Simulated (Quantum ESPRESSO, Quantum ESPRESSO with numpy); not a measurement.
## BaO2: Seebeck coefficient, 300 K against p-type doping, fitted and tested on a withheld row

System: BaO2, 1 Ba and 2 O in the cell, space group Cmmm. Cell as run: a = 3.929, b = 3.929, c = 3.460 Å, angles 90.0, 90.0, 120.3°, 3 atoms. From the study “Carriers in BaO2”.

Method: DFT LDA, scalar-relativistic, plane waves, GBRV ultrasoft pseudopotentials (Quantum ESPRESSO 7.5). Settings shared by all rows: cutoff 45 Ry. Semilocal functionals usually give gaps that are too small, and light masses that are too light along with them. Spin–orbit coupling is left out, which can shift and split bands of the heavier elements.

Mean of the diagonal.

Results; the value marked ? is withheld:

```
p-type doping (cm⁻³)  Seebeck coefficient, 300 K (μV/K)
            1.000e17                              770.0
            1.000e18                              571.8
            3.000e18                                  ?
            1.000e19                              375.7
            3.000e19                              285.9
            1.000e20                              197.8
            3.000e20                              138.7
            1.000e21                              104.1
```

Q: What Seebeck coefficient, 300 K should the row at p-type doping = 3.000e18 cm⁻³ hold? Fit a suitable law to the other rows.

**Law.** For a non-degenerate semiconductor the Seebeck coefficient moves by (k/e) ln 10 = 198 μV/K for each decade of carriers, a straight line in log10 n. Only rows with |S| over 200 μV/K (a picked bound, near the onset of degeneracy) and past any maximum of |S| are used. In symbols, S = c0 + c1 log10 n, with Seebeck coefficient, 300 K in μV/K.

**Fit.** Least squares on 4 rows: the means are 18.3693 for log10 n and 500.85 for the value; the sums about the means are Sxx = 3.63615 and Sxy = -711.781. So c1 = Sxy/Sxx = -195.751 and c0 = 500.85 − c1 × 18.3693 = 4096.66.

```
p-type doping (cm⁻³)  log10 n  computed     fit  computed − fit
            1.000e17       17     770.0  768.89            1.11
            1.000e18       18     571.8  573.14           -1.34
            1.000e19       19     375.7  377.39           -1.69
            3.000e19   19.477     285.9  284.02            1.88
```

The slope is -196 μV/K a decade, 99 % of the non-degenerate 198.

**Prediction.** At p-type doping = 3.000e18 cm⁻³, log10 n = 18.477, so the law predicts 479.77 μV/K. The computed value is 477.6 μV/K, 2.17 below the prediction (0.5 % of it). The row lies between fitted rows, so this is an interpolation. The miss is 1.4 times the rms residual of the fit, 1.54.

Wall times in the study that this comes from, which may hold more runs than are used here (Quantum ESPRESSO's pw.x, LDA, BaO2, 3 atoms, cutoff 45 Ry), all on 4 MPI ranks of Arm Neoverse V1, shared host:

| run | k-mesh | dense mesh | runs | wall time |
| --- | --- | --- | --- | --- |
| SCF | 6×6×6 | – | 1 | 8.3 s |
| cell relaxation | 8×8×6 | – | 1 | 3.2 min |
| SCF | 8×8×6 | – | 1 | 11 s |
| states at fixed density | 12×12×12 | 12×12×12 | 1 | 25 s |
| bands at fixed density | – | – | 2 | 7.7 to 21 s each |

Each time is that of one step. Some steps read the files of earlier runs, which need not all be listed here.

[Launcher and loader lines and one remark on files are left out of these logs.]

[Logs are printed without paths, hosts, clocks, repeated set-up lines and the standing remarks that a program may print on its own settings, such as how far it seeks lower states.]

[Hosts, paths, dates, database ids (printed as entryN), source tags and the programs' standing remarks are cut or masked in the printed files.]
